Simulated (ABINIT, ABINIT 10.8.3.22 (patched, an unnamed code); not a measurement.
# A GW run on RbBr (Fm-3m) in ABINIT, with inputs changed

Aim: change inputs of a GW run on RbBr (Fm-3m) and see what moves.

Method: PBE and many-body steps on it, plane waves, in ABINIT 10.8.3.22 (patched build).

The database entry behind the starting cell differs from later determinations by our own check (about 0.5 % short), so it need not match the best structure at ambient conditions.

## 1. The starting structure

The structure is cubic, space group Fm-3m (No. 225). The conventional cell has a = 6.854 Å, b = 6.854 Å, c = 6.854 Å, α = 90.00°, β = 90.00°, γ = 90.00°. Nearest to Rb lie 6 Br at 3.43 Å. Nearest to Br lie 6 Rb at 3.43 Å. Farther neighbours and most contacts between anions are not listed.

The cell and positions come from the Crystallography Open Database and are kept as given unless a step says otherwise.

## 2. Screening, 4×4×4 mesh, 61 bands, screening to 114.3 eV

This step: ABINIT 10.8.3.22 (patched build); RPA screening on PBE, plane waves, norm-conserving pseudopotentials.

The RPA dielectric matrix is built and inverted for each q.

File run.abi:

```
acell 3*1.0 Angstrom
rprim 
  0.000000000000 3.427000000000 3.427000000000
  3.427000000000 0.000000000000 3.427000000000
  3.427000000000 3.427000000000 -0.000000000000
ntypat 2
znucl 37 35
natom 2
typat 1 2
xred 
  0.000000000000 0.000000000000 0.000000000000
  0.500000000000 0.500000000000 0.500000000000
pp_dirpath "pseudos"
pseudos "Rb.upf, Br.upf"
ecut 19
ngkpt 4 4 4
nshiftk 1
shiftk 0 0 0
kptopt 1
chksymbreak 0
istwfk *1
occopt 1
irdwfk 1
optdriver 3
nband 61
ecuteps 4.2
inclvkb 2
awtr 1
symchi 1
indata_prefix "in"
outdata_prefix "out"
tmpdata_prefix "tmp"
```

Run with:

```sh
abinit run.abi > log
```

What it wrote:

```text
.Version 10.8.3.22 of ABINIT. v10.8.2 released Aug 2026.

 Symmetries : space group Fm -3 m (#225); Bravais cF (face-center cubic)
[... echo of the input left out ...]
== DATASET  1 ==================================================================
-   mpi_nproc: 1, omp_nthreads: -1 (-1 if OMP is not activated)

--- !DatasetInfo
iteration_state: {dtset: 1, }
dimensions: {natom: 2, nkpt: 8, mband: 61, nsppol: 1, nspinor: 1, nspden: 1, mpw: 2180, }
cutoff_energies: {ecut:  19.0, pawecutdg:  -1.0, }
electrons: {nelect:   1.60000000E+01, charge:   0.00000000E+00, occopt:   1.00000000E+00, tsmear:   1.00000000E-02, }

 SCREENING: Calculation of the susceptibility and dielectric matrices

 Based on a program developped by R.W. Godby, V. Olevano, G. Onida, and L. Reining.
 Incorporated in ABINIT by V. Olevano, G.-M. Rignanese, and M. Torrent.
.Using double precision arithmetic ; gwpc =  8

[... cell and pseudopotentials left out ...]
--------------------------------------------------------------------------------

 ==== K-mesh for the wavefunctions ====
 Number of points in the irreducible wedge :     8
[... list of points left out ...]
 Together with 48 symmetry operations and time-reversal symmetry
 yields    64 points in the full Brillouin Zone.

 ==== Q-mesh for the screening function ====
 Number of points in the irreducible wedge :     8
[... list of points left out ...]
 Together with 48 symmetry operations and time-reversal symmetry
 yields    64 points in the full Brillouin Zone.

 setmesh: FFT mesh size selected  =    27x   27x   27
          total number of points  =        19683

 vcoul_init : cutoff-mode = AUXILIARY_FUNCTION
 q-points for optical limit:   1
     1)      0.000010    0.000020    0.000030

- screening: taking advantage of time-reversal symmetry
- Maximum band index for partially occupied states nbvw = 8
- Remaining bands to be divided among processors   nbcw = 53
- Number of bands treated by each node ~53

 Number of electrons calculated from density =   16.0000; Expected =   16.0000
 average of density, n =  0.029454
 r_s =    2.0087
 omega_plasma =   16.5551 [eV]

 calculating chi0 at frequencies [eV] :
  1    0.000000E+00    0.000000E+00
  2    0.000000E+00    1.655507E+01

--------------------------------------------------------------------------------
  q-point number  1        q = ( 0.000000, 0.000000, 0.000000) [r.l.u.]
--------------------------------------------------------------------------------
[... chi0 elements left out ...]
 For q-point:  0.000010 0.000020 0.000030
  dielectric constant =   2.3578
  dielectric constant without local fields =   2.8343

  Average fulfillment of the sum rule on Im[epsilon] for q-point    1 :     69.84  [%]
[... wings left out ...]
  q-point number  2        q = ( 0.250000, 0.000000, 0.000000) [r.l.u.]
--------------------------------------------------------------------------------
[... chi0 elements left out ...]
  Average fulfillment of the sum rule on Im[epsilon] for q-point    2 :     86.40  [%]

 [... 6 further q-points ...]
```

The job ended after 25 s (1 MPI rank of Arm Neoverse V2, shared host; peak memory 0.23 GiB).

Numbers from this step:

```yaml
eps_infinity_with_local_fields_on_this_mesh_along_the_program_s_q_direction: 2.358
the_same_without_local_fields: 2.834
plasma_frequency: 16.56 eV
plane_waves_in_the_screening_matrix: 229
```

Local fields lower ε∞ by 17 %.

## 3. Base

The self-energy is evaluated for the states that the input lists, and the levels follow from it, in one-shot runs by the linearised quasiparticle equation.

This step: G0W0 on PBE, plane waves, norm-conserving pseudopotentials.

run.abi: that of step 2 with these lines changed.

```diff
@@ -23,8 +23,15 @@
 irdwfk 1
-optdriver 3
+optdriver 4
 nband 61
+gwcalctyp 0
+ecutsigx 19
+symsigma 1
+nkptgw 1
+kptgw 
+  0.0000000000 0.0000000000 0.0000000000
+bdgw 
+  6 12
 ecuteps 4.2
-inclvkb 2
-awtr 1
-symchi 1
+irdscr 1
+ppmodel 1
 indata_prefix "in"
```

Run with:

```sh
abinit run.abi > log
```

What it wrote:

```text
.Version 10.8.3.22 of ABINIT. v10.8.2 released Aug 2026.

 Symmetries : space group Fm -3 m (#225); Bravais cF (face-center cubic)
[... echo of the input left out ...]
== DATASET  1 ==================================================================
-   mpi_nproc: 1, omp_nthreads: -1 (-1 if OMP is not activated)

--- !DatasetInfo
iteration_state: {dtset: 1, }
dimensions: {natom: 2, nkpt: 8, mband: 61, nsppol: 1, nspinor: 1, nspden: 1, mpw: 2180, }
cutoff_energies: {ecut:  19.0, pawecutdg:  -1.0, }
electrons: {nelect:   1.60000000E+01, charge:   0.00000000E+00, occopt:   1.00000000E+00, tsmear:   1.00000000E-02, }

 SIGMA: Calculation of the GW corrections

 Based on a program developped by R.W. Godby, V. Olevano, G. Onida, and L. Reining.
 Incorporated in ABINIT by V. Olevano, G.-M. Rignanese, and M. Torrent.
.Using double precision arithmetic ; gwpc =  8

[... cell and pseudopotentials left out ...]
--------------------------------------------------------------------------------

 ==== K-mesh for the wavefunctions ====
 Number of points in the irreducible wedge :     8
[... list of points left out ...]
 Together with 48 symmetry operations and time-reversal symmetry
 yields    64 points in the full Brillouin Zone.

 ==== Q-mesh for screening function ====
 Number of points in the irreducible wedge :     8
[... list of points left out ...]
 Together with 48 symmetry operations and time-reversal symmetry
 yields    64 points in the full Brillouin Zone.

 vcoul_init : cutoff-mode = AUXILIARY_FUNCTION
 q-points for optical limit:   1
     1)      0.000010    0.000020    0.000030
 setmesh: FFT mesh size selected  =    36x   36x   36
          total number of points  =        46656

 Number of electrons calculated from density =   16.0000; Expected =   16.0000
 average of density, n =  0.029454
 r_s =    2.0087
 omega_plasma =   16.5551 [eV]

 === KS Band Gaps ===
  >>>> For spin  1
   Minimum direct gap =   4.3636 [eV], located at k-point      :   0.0000  0.0000  0.0000
   Fundamental gap    =   4.3636 [eV], Top of valence bands at :   0.0000  0.0000  0.0000
                                       Bottom of conduction at :   0.0000  0.0000  0.0000
 SIGMA fundamental parameters:
 PLASMON POLE MODEL  1
 number of plane-waves for SigmaX                 2109
 number of plane-waves for SigmaC and W            229
 number of plane-waves for wavefunctions          2109
 number of bands                                    61
 number of independent spin polarizations            1
 number of spinorial components                      1
 number of k-points in IBZ                           8
 number of q-points in IBZ                           8
 number of symmetry operations                      48
 number of k-points in BZ                           64
 number of q-points in BZ                           64
 number of frequencies for dSigma/dE                 9
 frequency step for dSigma/dE [eV]                0.25
 number of omega for Sigma on real axis              0
 max omega for Sigma on real axis  [eV]           0.00
 zcut for avoiding poles [eV]                     0.10

 EPSILON^-1 parameters (SCR file):
 dimension of the eps^-1 matrix on file            229
 dimension of the eps^-1 matrix used               229
 number of plane-waves for wavefunctions          2109
 number of bands                                    61
 number of q-points in IBZ                           8
 number of frequencies                               2
 number of real frequencies                          1
 number of imag frequencies                          1

 matrix elements of self-energy operator (all in [eV])

 Perturbative Calculation

--- !SelfEnergy_ee
iteration_state: {dtset: 1, }
kpoint     : [   0.000,    0.000,    0.000, ]
spin       : 1
KS_gap     :    4.364
QP_gap     :    6.547
Delta_QP_KS:    2.183
data: !SigmaeeData |
     Band     E0 <VxcDFT>   SigX SigC(E0)      Z dSigC/dE  Sig(E)    E-E0       E
        6  -1.042 -12.668 -16.491   2.057   0.817  -0.225 -14.110  -1.442  -2.484
        7  -1.042 -12.668 -16.491   2.057   0.817  -0.225 -14.110  -1.442  -2.484
        8  -1.042 -12.668 -16.491   2.057   0.817  -0.225 -14.110  -1.442  -2.484
        9   3.322  -6.375  -2.894  -2.629   0.870  -0.150  -5.634   0.741   4.063
       10   6.243  -7.381  -3.248  -2.645   0.866  -0.155  -6.094   1.287   7.530
       11   6.243  -7.381  -3.248  -2.645   0.866  -0.155  -6.094   1.287   7.530
       12   6.243  -7.381  -3.248  -2.645   0.866  -0.155  -6.094   1.287   7.530

== END DATASET(S) ==============================================================
================================================================================

 -outvars: echo values of variables after computation  --------
           etotal      0.0000000000E+00
            nband          61
             nkpt           8
          spgroup         225
 [... the other variables as echoed above ...]

 Calculation completed.
```

The job ended after 8.9 s (1 MPI rank; peak memory 0.26 GiB).

This step gave:

* G0W0 gap on the points computed: 6.547 eV
* starting gap on the mesh: 4.364 eV
* k of the valence top: 0, 0, 0
* k of the conduction bottom: 0, 0, 0
* Z at the valence top: 0.817
* Z at the conduction bottom: 0.87
* least direct G0W0 gap on the computed points: 6.547 eV

The gap on the mesh goes from 4.36 eV to 6.55 eV, a correction of +2.18 eV.

## 4. No symmetry in the self-energy

run.abi: that of step 3 with these lines changed.

```diff
@@ -27,3 +27,3 @@
 ecutsigx 19
-symsigma 1
+symsigma 0
 nkptgw 1
```

Run with:

```sh
abinit run.abi > log
```

What it wrote:

```text
.Version 10.8.3.22 of ABINIT. v10.8.2 released Aug 2026.

 Symmetries : space group Fm -3 m (#225); Bravais cF (face-center cubic)
[... echo of the input left out ...]
== DATASET  1 ==================================================================
-   mpi_nproc: 1, omp_nthreads: -1 (-1 if OMP is not activated)

--- !DatasetInfo
iteration_state: {dtset: 1, }
dimensions: {natom: 2, nkpt: 8, mband: 61, nsppol: 1, nspinor: 1, nspden: 1, mpw: 2180, }
cutoff_energies: {ecut:  19.0, pawecutdg:  -1.0, }
electrons: {nelect:   1.60000000E+01, charge:   0.00000000E+00, occopt:   1.00000000E+00, tsmear:   1.00000000E-02, }

 SIGMA: Calculation of the GW corrections

 Based on a program developped by R.W. Godby, V. Olevano, G. Onida, and L. Reining.
 Incorporated in ABINIT by V. Olevano, G.-M. Rignanese, and M. Torrent.
.Using double precision arithmetic ; gwpc =  8

[... cell and pseudopotentials left out ...]
--------------------------------------------------------------------------------

 ==== K-mesh for the wavefunctions ====
 Number of points in the irreducible wedge :     8
[... list of points left out ...]
 Together with 48 symmetry operations and time-reversal symmetry
 yields    64 points in the full Brillouin Zone.

 ==== Q-mesh for screening function ====
 Number of points in the irreducible wedge :     8
[... list of points left out ...]
 Together with 48 symmetry operations and time-reversal symmetry
 yields    64 points in the full Brillouin Zone.

 vcoul_init : cutoff-mode = AUXILIARY_FUNCTION
 q-points for optical limit:   1
     1)      0.000010    0.000020    0.000030
 setmesh: FFT mesh size selected  =    36x   36x   36
          total number of points  =        46656

 Number of electrons calculated from density =   16.0000; Expected =   16.0000
[...]
number of q-points in BZ                           64
 number of frequencies for dSigma/dE                 9
 frequency step for dSigma/dE [eV]                0.25
 number of omega for Sigma on real axis              0
 max omega for Sigma on real axis  [eV]           0.00
 zcut for avoiding poles [eV]                     0.10

 EPSILON^-1 parameters (SCR file):
 dimension of the eps^-1 matrix on file            229
 dimension of the eps^-1 matrix used               229
 number of plane-waves for wavefunctions          2109
 number of bands                                    61
 number of q-points in IBZ                           8
 number of frequencies                               2
 number of real frequencies                          1
 number of imag frequencies                          1

 matrix elements of self-energy operator (all in [eV])

 Perturbative Calculation

--- !SelfEnergy_ee
iteration_state: {dtset: 1, }
kpoint     : [   0.000,    0.000,    0.000, ]
spin       : 1
KS_gap     :    4.364
QP_gap     :    6.547
Delta_QP_KS:    2.183
data: !SigmaeeData |
     Band     E0 <VxcDFT>   SigX SigC(E0)      Z dSigC/dE  Sig(E)    E-E0       E
        6  -1.042 -12.668 -16.491   2.057   0.817  -0.225 -14.110  -1.442  -2.484
        7  -1.042 -12.668 -16.491   2.057   0.817  -0.225 -14.110  -1.442  -2.483
        8  -1.042 -12.668 -16.491   2.057   0.817  -0.225 -14.110  -1.442  -2.484
        9   3.322  -6.375  -2.894  -2.629   0.870  -0.150  -5.634   0.741   4.063
       10   6.243  -7.381  -3.248  -2.646   0.866  -0.155  -6.094   1.287   7.530
       11   6.243  -7.381  -3.248  -2.645   0.866  -0.155  -6.093   1.287   7.531
       12   6.243  -7.381  -3.248  -2.645   0.866  -0.155  -6.093   1.287   7.531

== END DATASET(S) ==============================================================
================================================================================

 -outvars: echo values of variables after computation  --------
           etotal      0.0000000000E+00
            nband          61
             nkpt           8
          spgroup         225
 [... the other variables as echoed above ...]

 Calculation completed.
```

Elapsed: 59 s, on 1 MPI rank; peak memory 0.26 GiB.

This step gave:

| Quantity | Value |
| --- | --- |
| G0W0 gap on the points computed | 6.546 eV |
| starting gap on the mesh | 4.364 eV |
| k of the valence top | 0, 0, 0 |
| k of the conduction bottom | 0, 0, 0 |
| Z at the valence top | 0.817 |
| Z at the conduction bottom | 0.87 |
| least direct G0W0 gap on the computed points | 6.546 eV |

Against G0W0 in ABINIT (4×4×4 mesh, 61 bands, screening to 114.3 eV, Godby-Needs plasmon pole), the gap moves by −0.001 eV.

## 5. Point off the mesh

run.abi: that of step 4 with these lines changed.

```diff
@@ -27,8 +27,8 @@
 ecutsigx 19
-symsigma 0
+symsigma 1
 nkptgw 1
 kptgw 
-  0.0000000000 0.0000000000 0.0000000000
+  0.137 0.291 0
 bdgw 
-  6 12
+  8 9
 ecuteps 4.2
```

Run with:

```sh
abinit run.abi > log
```

What it wrote:

```text
.Version 10.8.3.22 of ABINIT. v10.8.2 released Aug 2026.

 Symmetries : space group Fm -3 m (#225); Bravais cF (face-center cubic)
================================================================================
 Values of the parameters that define the memory need of the present run
     intxc =       0    ionmov =       0      iscf =       7    lmnmax =       6
     lnmax =       6     mgfft =      36  mpssoang =       3    mqgrid =    3001
     natom =       2  nloc_mem =       1    nspden =       1   nspinor =       1
    nsppol =       1      nsym =      48    n1xccc =    2501    ntypat =       2
    occopt =       1   xclevel =       2
-    mband =          61        mffmem =           1         mkmem =           8
       mpw =        2180          nfft =       46656          nkpt =           8
================================================================================
  Rough estimation (10% accuracy) of disk space for files :
================================================================================

--------------------------------------------------------------------------------
------------- Echo of variables that govern the present computation ------------
--------------------------------------------------------------------------------
 -outvars: echo values of preprocessed input variables --------
            acell      1.8897261259E+00  1.8897261259E+00  1.8897261259E+00 Bohr

             bdgw           8       9
      chksymbreak           0
             ecut      1.90000000E+01 Hartree
          ecuteps      4.20000000E+00 Hartree
         ecutsigx      1.90000000E+01 Hartree
          ecutwfn      1.90000000E+01 Hartree
-          fftalg         112
           irdscr           1
           irdwfk           1

              ixc     -101130
[...]
Unit cell volume ucvol=  5.4321144E+02 bohr^3
 Angles (23,13,12)=  6.00000000E+01  6.00000000E+01  6.00000000E+01 degrees

--- Pseudopotential description ------------------------------------------------
- Rb Generated using ONCVPSP code by D. R. Hamann
- 37.00000   9.00000  171031                  znucl, zion, pspdat
12 -101130 2 -1 2308                          pspcod,pspxc,lmax,lloc,mmax
     nproj     2     2     2
  pspatm : epsatm=   34.45470878
         --- l  ekb(1:nproj) -->
[...]
pspatm: atomic psp has been read  and splines computed

- Br Generated using ONCVPSP code by D. R. Hamann
- 35.00000   7.00000  171031                  znucl, zion, pspdat
12 -101130 2 -1 1098                          pspcod,pspxc,lmax,lloc,mmax
     nproj     2     2     2
  pspatm : epsatm=   11.64859065
         --- l  ekb(1:nproj) -->
[...]
1    5.292495    0.880691
             2    2.589748    0.385882
 pspatm: atomic psp has been read  and splines computed

   7.37652791E+02                                ecore*ucvol(ha*bohr**3)
--------------------------------------------------------------------------------

 ==== K-mesh for the wavefunctions ====
 Number of points in the irreducible wedge :     8
 Reduced coordinates and weights :

     1)     0.00000000E+00  0.00000000E+00  0.00000000E+00       0.01563
     2)     2.50000000E-01  0.00000000E+00  0.00000000E+00       0.12500
     3)     5.00000000E-01  0.00000000E+00  0.00000000E+00       0.06250
[...]
7)     5.00000000E-01  5.00000000E-01  0.00000000E+00       0.04688
     8)    -2.50000000E-01  5.00000000E-01  2.50000000E-01       0.09375

 Together with 48 symmetry operations and time-reversal symmetry
 yields    64 points in the full Brillouin Zone.

--- !ERROR
message: |
    k-point [ 1.3700E-01,  2.9100E-01,  0.0000E+00]  not in the list of k points treated in the preparatory SCF run.
     Change kptgw, or shiftk of previous run.

--- from the log ---
k-point [ 1.3700E-01,  2.9100E-01,  0.0000E+00]  not in the list of k points treated in the preparatory SCF run.
     Change kptgw, or shiftk of previous run.
```

Elapsed: 1.3 s, on 1 MPI rank; peak memory 0.05 GiB.

The run stopped with an error after 1.3 s.

The program's words: k-point [ 1.3700E-01,  2.9100E-01,  0.0000E+00]  not in the list of k points treated in the preparatory SCF run. Change kptgw, or shiftk of previous run.

The fault put into this input: point off the mesh.

## 6. The runs together

Times are wall times on 1 MPI rank of Arm Neoverse V2, shared host, good to a factor of about two. A run's time includes the screening step that it read.

```csv
run,mesh,bands,screening cutoff (eV),DFT gap (eV),gap on the mesh (eV),direct (eV),ε∞ used,time
base,4×4×4,61,114.3,4.364,6.547,6.547,2.36,33 s
no symmetry in the self-energy,4×4×4,61,114.3,4.364,6.546,6.546,2.36,84 s
```

## 7. Summary of results

| Quantity | Value |
| --- | --- |
| base | 6.547 eV |
| no symmetry in the self-energy | 6.546 eV |
| known limits | not at the basis limit; no spin-orbit coupling |

In words: No symmetry in the self-energy: −0.001 eV against base (keys changed: symsigma). Bands and cutoff are finite, so the gap is not at the basis limit. The miss can reach some tenths of an eV and take either sign; the mesh is an error of its own. In the G0W0 runs levels were corrected at 1 k point alone, so a gap called «on the mesh» is the least over those, and an edge elsewhere would be missed. The many-body steps are scalar-relativistic: spin-orbit coupling is not in them.

[Paths, hosts, dates, memory and timing lines, banners, echoed tables and standing remarks are left out of the program output.]

[Logs are printed without paths, hosts, clocks, repeated set-up lines and the standing remarks that a program may print on its own settings, such as how far it seeks lower states.]

[Runs of the session that timed out or met a known fault of the program may be left out.]

[Hosts, paths, dates, database ids (printed as entryN), source tags and the programs' standing remarks are cut or masked in the printed files.]

[G0W0 gaps are taken among the corrected bands and points alone; a level outside them can change the order at an edge.]

[Where the unnamed code stands beside ABINIT at settings called matched, ABINIT's density can come from a denser mesh and the files from another edition; pairs whose starting gaps differed by over 0.03 eV were left out, so agreement reads better than it is.]
